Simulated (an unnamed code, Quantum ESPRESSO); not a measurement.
# Work function of Os(0001), 6 layers, part 4 of 5

Aim: the work function of each face of Os(0001), 6 layers, and how it moves with functional, pseudopotentials and boundary condition.

Quantum ESPRESSO 7.5; plane-wave DFT, PBE, GBRV ultrasoft pseudopotentials; geometry and cross-check by the unnamed code with PAW datasets.

So far. Step 8 (SCF with pw.x: open boundaries by the effective …): The upper level is 5.327 eV against 5.326 eV from the periodic run.

### Step 9. SCF with pw.x: vdW-DF-cx, GBRV ultrasoft

The geometry stays; functional or pseudopotentials change.

Level of this step: plane-wave DFT, vdW-DF-cx, GBRV ultrasoft pseudopotentials made under PBE (Quantum ESPRESSO 7.5). input_dft overrides the functional of the files.

The input, gbrv-vdw-df-cx.in:

```
&control
  prefix = 'gbrv-vdw-df-cx'
  outdir = './out'
  pseudo_dir = './pseudo'
  calculation = 'scf'
  tprnfor = .true.
/
&system
  ibrav = 0
  nat = 6
  ntyp = 1
  ecutwfc = 40
  ecutrho = 200
  input_dft = 'vdw-df-cx'
  occupations = 'smearing'
  smearing = 'mv'
  degauss = 0.02
/
&electrons
  conv_thr = 1e-07
  mixing_beta = 0.4
  electron_maxstep = 120
  mixing_mode = 'local-TF'
/
ATOMIC_SPECIES
  Os  190.2300  os_pbe_v1.2.uspp.F.UPF
CELL_PARAMETERS angstrom
  2.74000000001769 0.00000000000000 0.00000000000000
  1.37000000000884 2.37290960638468 0.00000000000000
  0.00000000000000 0.00000000000000 26.81615000000000
ATOMIC_POSITIONS crystal
  Os  0.666666666667 0.666666666667 0.300047949197
  Os  -0.000000000000 0.000000000000 0.378286811617
  Os  0.666666666667 0.666666666667 0.459665537400
  Os  0.000000000000 0.000000000000 0.540334462600
  Os  0.666666666667 0.666666666667 0.621713237434
  Os  -0.000000000000 -0.000000000000 0.699951963902
K_POINTS automatic
  12 12 1 0 0 0
```

Run with:

```bash
> OMP_NUM_THREADS=1 mpirun -n 4 pw.x -nk 4 -in gbrv-vdw-df-cx.in > gbrv-vdw-df-cx.out
```

What it wrote:

```text
[banner, memory and clock lines left out]
Program PWSCF v.7.5 starts
[citation notice left out]

[...]
Message from routine setup:
[...]
bravais-lattice index     =            0
     lattice parameter (alat)  =       5.1778  a.u.
     unit-cell volume          =    1176.5890 (a.u.)^3
     number of atoms/cell      =            6
     number of atomic types    =            1
     number of electrons       =        96.00
     number of Kohn-Sham states=           58
     kinetic-energy cutoff     =      40.0000  Ry
     charge density cutoff     =     200.0000  Ry
     scf convergence threshold =      1.0E-07
     mixing beta               =       0.4000
     number of iterations used =            8  local-TF  mixing
     Exchange-correlation= VDW-DF-CX
                           (   1   4  27   0   1   0   0)

[...]
PseudoPot. # 1 for Os read from file:
     ./pseudo/os_pbe_v1.2.uspp.F.UPF
     Pseudo is Ultrasoft + core correction, Zval = 16.0
     Generated by new atomic code, or converted to UPF format
     Using radial grid of  983 points,  8 beta functions with:
                l(1) =   0
                l(2) =   0
                l(3) =   1
                l(4) =   1
                l(5) =   2
                l(6) =   2
                l(7) =   3
                l(8) =   3
     Q(r) pseudized with  8 coefficients,  rinner =    1.150   1.150   1.150
                                                       1.150   1.150   1.150
                                                       1.150

     atomic species   valence    mass     pseudopotential
     Os               16.00   190.23000     Os( 1.00)

     12 Sym. Ops., with inversion, found ( 6 have fractional translation)

[...]
number of k points=    19  Marzari-Vanderbilt smearing, width (Ry)=  0.0200
[...]
Dense  grid:    56263 G-vectors     FFT dimensions: (  24,  24, 240)

     Smooth grid:    40357 G-vectors     FFT dimensions: (  24,  24, 216)

     Initial potential from superposition of free atoms

     starting charge      92.9998, renormalised to      96.0000

     negative rho (up, down):  7.622E-01 0.000E+00

     %%%%%%%%%%%%%%%%%%%%%%%%%%%%%%%%%%%%%%%%%%%%%%%%%%%%%%%%%%%%%%%%%%%%%%%%
     %                                                                      %
     % You are using vdW-DF, which was implemented by the Thonhauser group. %
     % possible and the two reviews that describe the various versions:     %
     %                                                                      %
     %                                                                      %
     % If you are calculating stress with vdW-DF, please also cite:         %
     %                                                                      %
     %                                                                      %
     %%%%%%%%%%%%%%%%%%%%%%%%%%%%%%%%%%%%%%%%%%%%%%%%%%%%%%%%%%%%%%%%%%%%%%%%

     %%%%%%%%%%%%%%%%%%%%%%%%%%%%%%%%%%%%%%%%%%%%%%%%%%%%%%%%%%%%%%%%%%%%%%%%
     %                                                                      %
     %  vdW-DF NEWS:                                                        %
     %                                                                      %
     %  * vdW-DF3 is now available. DOI: 10.1021/acs.jctc.0c00471           %
     %    use with input_dft = 'vdW-DF3-opt1' or 'vdW-DF3-opt2'             %
     %                                                                      %
     %  * Unscreened and range-separated hybrid vdW-DF-cx functionals       %
     %    DOI: 10.1063/1.4986522 and 10.1088/1361-648X/ac2ad2               %
     %    use with input_dft = 'vdW-DF-cx0'    and 'vdW-DF-ahcx'            %
     %  * Unscreened and range-separated hybrid vdW-DF2-b86r functionals    %
     %    DOI: 10.1063/1.4986522 and DOI: 10.1103/PhysRevX.12.041003        %
     %    use with input_dft = 'vdW-DF2-br0' and 'vdW-DF2-ahbr'             %
     %                                                                      %
     %%%%%%%%%%%%%%%%%%%%%%%%%%%%%%%%%%%%%%%%%%%%%%%%%%%%%%%%%%%%%%%%%%%%%%%%

     Starting wfcs are   78 randomized atomic wfcs

     Self-consistent Calculation

     iteration #  1     ecut=    40.00 Ry     beta= 0.40
     Davidson diagonalization with overlap
     ethr =  1.00E-02,  avg # of iterations =  2.0

     negative rho (up, down):  7.558E-01 0.000E+00

     total energy              =   -1191.06503039 Ry
     estimated scf accuracy    <       1.29934104 Ry

     iteration #  2     ecut=    40.00 Ry     beta= 0.40
[...]
negative rho (up, down):  7.468E-01 0.000E+00

[...]
total energy              =   -1190.63905722 Ry
     estimated scf accuracy    <       0.65375749 Ry

     iteration #  3     ecut=    40.00 Ry     beta= 0.40
[...]
negative rho (up, down):  7.533E-01 0.000E+00

[...]
total energy              =   -1190.83175055 Ry
     estimated scf accuracy    <       0.05986015 Ry

     iteration #  4     ecut=    40.00 Ry     beta= 0.40
[...]
negative rho (up, down):  7.556E-01 0.000E+00

[...]
total energy              =   -1190.84557386 Ry
     estimated scf accuracy    <       0.00643846 Ry

     iteration #  5     ecut=    40.00 Ry     beta= 0.40
[...]
negative rho (up, down):  7.578E-01 0.000E+00

[...]
total energy              =   -1190.84737931 Ry
     estimated scf accuracy    <       0.00149297 Ry

     iteration #  6     ecut=    40.00 Ry     beta= 0.40
[...]
negative rho (up, down):  7.572E-01 0.000E+00

[...]
total energy              =   -1190.84768941 Ry
     estimated scf accuracy    <       0.00061526 Ry

[...]
iteration #  9     ecut=    40.00 Ry     beta= 0.40
[...]
negative rho (up, down):  7.470E-01 0.000E+00

[...]
total energy              =   -1190.84706326 Ry
     estimated scf accuracy    <       0.00002453 Ry

     iteration # 10     ecut=    40.00 Ry     beta= 0.40
[...]
negative rho (up, down):  7.472E-01 0.000E+00

[...]
total energy              =   -1190.84706886 Ry
     estimated scf accuracy    <       0.00000945 Ry

     iteration # 11     ecut=    40.00 Ry     beta= 0.40
[...]
negative rho (up, down):  7.473E-01 0.000E+00

[...]
total energy              =   -1190.84707675 Ry
     estimated scf accuracy    <       0.00000025 Ry

     iteration # 12     ecut=    40.00 Ry     beta= 0.40
[...]
negative rho (up, down):  7.473E-01 0.000E+00

[...]
End of self-consistent calculation

          k = 0.0000 0.0000 0.0000 (  4999 PWs)   bands (ev):

   -76.8292 -76.8283 -76.6486 -76.5923 -76.3482 -76.3479 -36.6928 -36.5702
   -36.2210 -35.8921 -35.8921 -35.8887 -35.8887 -35.8351 -35.7168 -35.7168
   -35.6383 -35.6314 -35.6314 -35.5661 -35.3594 -35.3594 -35.3591 -35.3591
    -0.8084  -0.0279   1.1190   1.9984   2.2476   2.2975   6.4572   6.4594
     6.4594   6.5444   6.5760   6.5760   6.6555   6.6555   7.0169   7.0529
     7.0529   7.1367   7.4578   7.4578   7.5519   7.5519   8.0070   8.6872
     8.6872   9.4423   9.4423   9.6755  10.2051  10.3580  10.3580  11.1738
    11.1738  11.5268

          k = 0.0000 0.0962 0.0000 (  4985 PWs)   bands (ev):

   -76.8250 -76.8242 -76.6442 -76.5895 -76.3446 -76.3443 -36.6726 -36.5579
   -36.2281 -35.9694 -35.9315 -35.9060 -35.9021 -35.8363 -35.7346 -35.7301
   -35.6992 -35.6403 -35.6185 -35.5775 -35.4051 -35.4036 -35.3705 -35.3702
    -0.5317   0.2385   1.3805   2.2638   2.5137   2.5683   5.9772   6.1765
     6.2394   6.3181   6.6015   6.6595   6.7679   6.8493   6.8714   6.8833
     7.2303   7.2679   7.3678   7.5056   7.6236   7.7504   8.0197   8.4994
     8.6025   9.0630   9.3321   9.3669   9.6394  10.2904  10.4798  11.1568
    11.4822  11.5816

[...]
the Fermi energy is     9.8523 ev

!    total energy              =   -1190.84707812 Ry
     estimated scf accuracy    <       0.00000002 Ry
     smearing contrib. (-TS)   =       0.00058573 Ry
     internal energy E=F+TS    =   -1190.84766385 Ry

     The total energy is F=E-TS. E is the sum of the following terms:
     one-electron contribution =  -11617.47856658 Ry
     hartree contribution      =    5821.01088801 Ry
     xc contribution           =    -224.07438161 Ry
     ewald contribution        =    4829.69439633 Ry

     convergence has been achieved in  12 iterations

     negative rho (up, down):  7.473E-01 0.000E+00

     Forces acting on atoms (cartesian axes, Ry/au):

     atom    1 type  1   force =     0.00000000   -0.00000000    0.01584226
     atom    2 type  1   force =     0.00000000    0.00000000    0.00012057
     atom    3 type  1   force =     0.00000000    0.00000000   -0.02534020
     atom    4 type  1   force =     0.00000000   -0.00000000    0.02534020
     atom    5 type  1   force =     0.00000000    0.00000000   -0.00012057
     atom    6 type  1   force =     0.00000000    0.00000000   -0.01584226

     Total force =     0.042264     Total SCF correction =     0.001069

[...]
```

Numbers from this step:

| Quantity | Value |
| --- | --- |
| free energy | -16202.2999 eV |
| Fermi energy | 9.852 eV |

### Step 10. Ground state: PBEsol, GBRV ultrasoft

Level of this step: plane-wave DFT, PBEsol, GBRV ultrasoft pseudopotentials (Quantum ESPRESSO 7.5).

gbrv-pbesol.in is the input of step 9 with these lines changed:

```diff
@@ -1,3 +1,3 @@
 &control
-  prefix = 'gbrv-vdw-df-cx'
+  prefix = 'gbrv-pbesol'
   outdir = './out'
@@ -13,3 +13,2 @@
   ecutrho = 200
-  input_dft = 'vdw-df-cx'
   occupations = 'smearing'
@@ -25,3 +24,3 @@
 ATOMIC_SPECIES
-  Os  190.2300  os_pbe_v1.2.uspp.F.UPF
+  Os  190.2300  os_pbesol_v1.2.uspp.F.UPF
 CELL_PARAMETERS angstrom
```

Run with:

```bash
> OMP_NUM_THREADS=1 mpirun -n 4 pw.x -nk 4 -in gbrv-pbesol.in > gbrv-pbesol.out
```

What it wrote:

```text
[banner, memory and clock lines left out]
Program PWSCF v.7.5 starts
[citation notice left out]

[...]
Message from routine setup:
[...]
bravais-lattice index     =            0
     lattice parameter (alat)  =       5.1778  a.u.
     unit-cell volume          =    1176.5890 (a.u.)^3
     number of atoms/cell      =            6
     number of atomic types    =            1
     number of electrons       =        96.00
     number of Kohn-Sham states=           58
     kinetic-energy cutoff     =      40.0000  Ry
     charge density cutoff     =     200.0000  Ry
     scf convergence threshold =      1.0E-07
     mixing beta               =       0.4000
     number of iterations used =            8  local-TF  mixing
     Exchange-correlation= SLA  PW   PSX  PSC
                           (   1   4  10   8   0   0   0)

[...]
PseudoPot. # 1 for Os read from file:
     ./pseudo/os_pbesol_v1.2.uspp.F.UPF
     Pseudo is Ultrasoft + core correction, Zval = 16.0
     Generated by new atomic code, or converted to UPF format
     Using radial grid of  983 points,  8 beta functions with:
                l(1) =   0
                l(2) =   0
                l(3) =   1
                l(4) =   1
                l(5) =   2
                l(6) =   2
                l(7) =   3
                l(8) =   3
     Q(r) pseudized with  8 coefficients,  rinner =    1.150   1.150   1.150
                                                       1.150   1.150   1.150
                                                       1.150

     atomic species   valence    mass     pseudopotential
     Os               16.00   190.23000     Os( 1.00)

     12 Sym. Ops., with inversion, found ( 6 have fractional translation)

[...]
number of k points=    19  Marzari-Vanderbilt smearing, width (Ry)=  0.0200
[...]
Dense  grid:    56263 G-vectors     FFT dimensions: (  24,  24, 240)

     Smooth grid:    40357 G-vectors     FFT dimensions: (  24,  24, 216)

     Initial potential from superposition of free atoms

     starting charge      92.9998, renormalised to      96.0000

     negative rho (up, down):  7.689E-01 0.000E+00
     Starting wfcs are   78 randomized atomic wfcs

     Self-consistent Calculation

     iteration #  1     ecut=    40.00 Ry     beta= 0.40
     Davidson diagonalization with overlap
     ethr =  1.00E-02,  avg # of iterations =  2.0

     negative rho (up, down):  7.641E-01 0.000E+00

     total energy              =   -1191.43292092 Ry
     estimated scf accuracy    <       1.27257188 Ry

     iteration #  2     ecut=    40.00 Ry     beta= 0.40
[...]
negative rho (up, down):  7.601E-01 0.000E+00

[...]
total energy              =   -1191.01857741 Ry
     estimated scf accuracy    <       0.63930215 Ry

     iteration #  3     ecut=    40.00 Ry     beta= 0.40
[...]
negative rho (up, down):  7.648E-01 0.000E+00

[...]
total energy              =   -1191.20631410 Ry
     estimated scf accuracy    <       0.05837881 Ry

     iteration #  4     ecut=    40.00 Ry     beta= 0.40
[...]
negative rho (up, down):  7.679E-01 0.000E+00

[...]
total energy              =   -1191.21930625 Ry
     estimated scf accuracy    <       0.00559837 Ry

     iteration #  5     ecut=    40.00 Ry     beta= 0.40
[...]
negative rho (up, down):  7.707E-01 0.000E+00

[...]
total energy              =   -1191.22079040 Ry
     estimated scf accuracy    <       0.00229988 Ry

     iteration #  6     ecut=    40.00 Ry     beta= 0.40
[...]
negative rho (up, down):  7.699E-01 0.000E+00

[...]
total energy              =   -1191.22118617 Ry
     estimated scf accuracy    <       0.00090484 Ry

[...]
iteration # 10     ecut=    40.00 Ry     beta= 0.40
[...]
negative rho (up, down):  7.594E-01 0.000E+00

[...]
total energy              =   -1191.22020622 Ry
     estimated scf accuracy    <       0.00001248 Ry

     iteration # 11     ecut=    40.00 Ry     beta= 0.40
[...]
negative rho (up, down):  7.591E-01 0.000E+00

[...]
total energy              =   -1191.22020186 Ry
     estimated scf accuracy    <       0.00000567 Ry

     iteration # 12     ecut=    40.00 Ry     beta= 0.40
[...]
negative rho (up, down):  7.594E-01 0.000E+00

[...]
total energy              =   -1191.22020284 Ry
     estimated scf accuracy    <       0.00000069 Ry

     iteration # 13     ecut=    40.00 Ry     beta= 0.40
[...]
negative rho (up, down):  7.593E-01 0.000E+00

[...]
End of self-consistent calculation

          k = 0.0000 0.0000 0.0000 (  4999 PWs)   bands (ev):

   -77.0006 -76.9997 -76.8218 -76.7660 -76.5212 -76.5209 -36.7771 -36.6556
   -36.3097 -35.9825 -35.9825 -35.9792 -35.9792 -35.9280 -35.8091 -35.8091
   -35.7338 -35.7245 -35.7245 -35.6609 -35.4501 -35.4501 -35.4497 -35.4497
    -0.8570  -0.0768   1.0736   1.9742   2.2246   2.2772   6.4500   6.4768
     6.4768   6.5463   6.5922   6.5922   6.6735   6.6735   7.0270   7.0698
     7.0698   7.1393   7.4744   7.4744   7.5697   7.5697   7.9763   8.7079
     8.7079   9.4627   9.4627   9.6519  10.1588  10.3781  10.3781  11.1925
    11.1925  11.5438

          k = 0.0000 0.0962 0.0000 (  4985 PWs)   bands (ev):

   -76.9965 -76.9956 -76.8174 -76.7633 -76.5177 -76.5174 -36.7570 -36.6434
   -36.3167 -36.0596 -36.0216 -35.9963 -35.9924 -35.9284 -35.8270 -35.8223
   -35.7925 -35.7333 -35.7134 -35.6722 -35.4955 -35.4940 -35.4611 -35.4608
    -0.5810   0.1889   1.3342   2.2397   2.4891   2.5476   5.9765   6.1833
     6.2531   6.3294   6.6096   6.6767   6.7840   6.8518   6.8890   6.8950
     7.2470   7.2808   7.3741   7.5200   7.6399   7.7681   8.0049   8.5146
     8.6224   9.0595   9.3222   9.3869   9.6456  10.3103  10.4980  11.1755
    11.4986  11.5988

[...]
the Fermi energy is     9.8579 ev

!    total energy              =   -1191.22020295 Ry
     estimated scf accuracy    <       0.00000005 Ry
     smearing contrib. (-TS)   =       0.00059762 Ry
     internal energy E=F+TS    =   -1191.22080057 Ry

     The total energy is F=E-TS. E is the sum of the following terms:
     one-electron contribution =  -11619.06048294 Ry
     hartree contribution      =    5821.46294197 Ry
     xc contribution           =    -223.31765593 Ry
     ewald contribution        =    4829.69439633 Ry

     convergence has been achieved in  13 iterations

     negative rho (up, down):  7.593E-01 0.000E+00

     Forces acting on atoms (cartesian axes, Ry/au):

     atom    1 type  1   force =     0.00000000   -0.00000000    0.02137048
     atom    2 type  1   force =     0.00000000   -0.00000000   -0.00175070
     atom    3 type  1   force =     0.00000000   -0.00000000   -0.02490722
     atom    4 type  1   force =    -0.00000000   -0.00000000    0.02490722
     atom    5 type  1   force =     0.00000000    0.00000000    0.00175070
     atom    6 type  1   force =     0.00000000    0.00000000   -0.02137048

     Total force =     0.046479     Total SCF correction =     0.000626

[...]
```

This step gave:

* free energy: -16207.3765 eV
* Fermi energy: 9.858 eV

### Step 11. Potential by pp.x

The input, gbrv-pbesol.pot.in:

```
&inputpp
  prefix = 'gbrv-pbesol'
  outdir = './out'
  filplot = 'gbrv-pbesol.pot.dat'
  plot_num = 11
/
```

Run with:

```bash
> OMP_NUM_THREADS=1 mpirun -n 4 pp.x -in gbrv-pbesol.pot.in > gbrv-pbesol.pot.out
```

Numbers from this step:

* work function of the upper face: 5.454 eV
* slope of the potential above: 3.68e-4 eV/Å
* upper vacuum line continued to the top atoms, over the Fermi level: 5.452 eV
* work function of the lower face: 5.454 eV
* slope of the potential below: -5.94e-5 eV/Å
* lower vacuum line continued to the bottom atoms, over the Fermi level: 5.454 eV

The upper face goes from 5.326 eV (PBE, GBRV) to 5.454 eV, a change of +0.127 eV.

(Continued in part 5 of 5.)

[Logs are printed without paths, hosts, clocks, repeated set-up lines and the standing remarks that a program may print on its own settings, such as how far it seeks lower states.]

[Hosts, paths, dates, database ids (printed as entryN), source tags and the programs' standing remarks are cut or masked in the printed files.]

[Maps of the electrostatic potential energy from the unnamed code leave out the sawtooth potential of an applied field or a dipole correction, so their vacuum need not be flat; planar profiles and work functions include it.]
